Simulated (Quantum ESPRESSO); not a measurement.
# InAs: pressure against volume, fitted and tested on a withheld row

The database entry behind the starting cell differs from later determinations by our own check (about 0.4 % short), so it need not match the best structure at ambient conditions.

System: InAs, 1 In and 1 As in the cell, space group F-43m. From the study “InAs (F-43m): a mode Grüneisen parameter, worked out”.

Method: DFT LDA, scalar-relativistic, plane waves, GBRV ultrasoft pseudopotentials (Quantum ESPRESSO 7.5). Settings shared by all rows: cutoff 50 Ry, 8×8×8 k-mesh, fixed occupations, SCF threshold 1.00e-12 Ry.

Each row is one run; the cell is scaled evenly and the fractional positions agree within 0.0002.

Computed values, one withheld (times on 4 MPI ranks of Arm Neoverse V2, shared host):

| volume (Å³/atom) | pressure (GPa) | time |
| --- | --- | --- |
| 25.58 | 4.827 | 9.6 s |
| 26.397 | ? | 9.1 s |
| 27.213 | 0.365 | 12 s |
| 28.03 | -1.353 | 12 s |
| 28.846 | -2.799 | 12 s |

What pressure should the row at volume = 26.397 Å³/atom hold? Fit a suitable law to the other rows.

**Law.** The bulk modulus is B = −dP/d ln V, and it changes with volume, so the pressure is fitted as a parabola in u = ln(V/27.213). In symbols, P = c0 + c1 u + c2 u², with pressure in GPa.

**Fit.** Least squares on 4 rows gives c0 = 0.37095, c1 = -62.9011 and c2 = 146.893.

| volume (Å³/atom) | u | computed | fit | computed − fit |
| --- | --- | --- | --- | --- |
| 25.58 | -0.061884 | 4.827 | 4.8261 | 0.0009 |
| 27.213 | 0 | 0.365 | 0.3710 | -0.0060 |
| 28.03 | 0.029581 | -1.353 | -1.3612 | 0.0082 |
| 28.846 | 0.058277 | -2.799 | -2.7958 | -0.0032 |

At V = 27.213, where u = 0, the slope gives B = −dP/d ln V = 62.9 GPa. The fit crosses zero pressure at u = 0.00598, V = 27.38 Å³/atom.

**Prediction.** At volume = 26.397 Å³/atom, u = -0.030444, so the law predicts 2.4221 GPa. The computed value is 2.406 GPa, 0.0161 below the prediction (0.7 % of it). The row lies between fitted rows, so this is an interpolation.

[Hosts, paths, dates, database ids (printed as entryN), source tags and the programs' standing remarks are cut or masked in the printed files.]
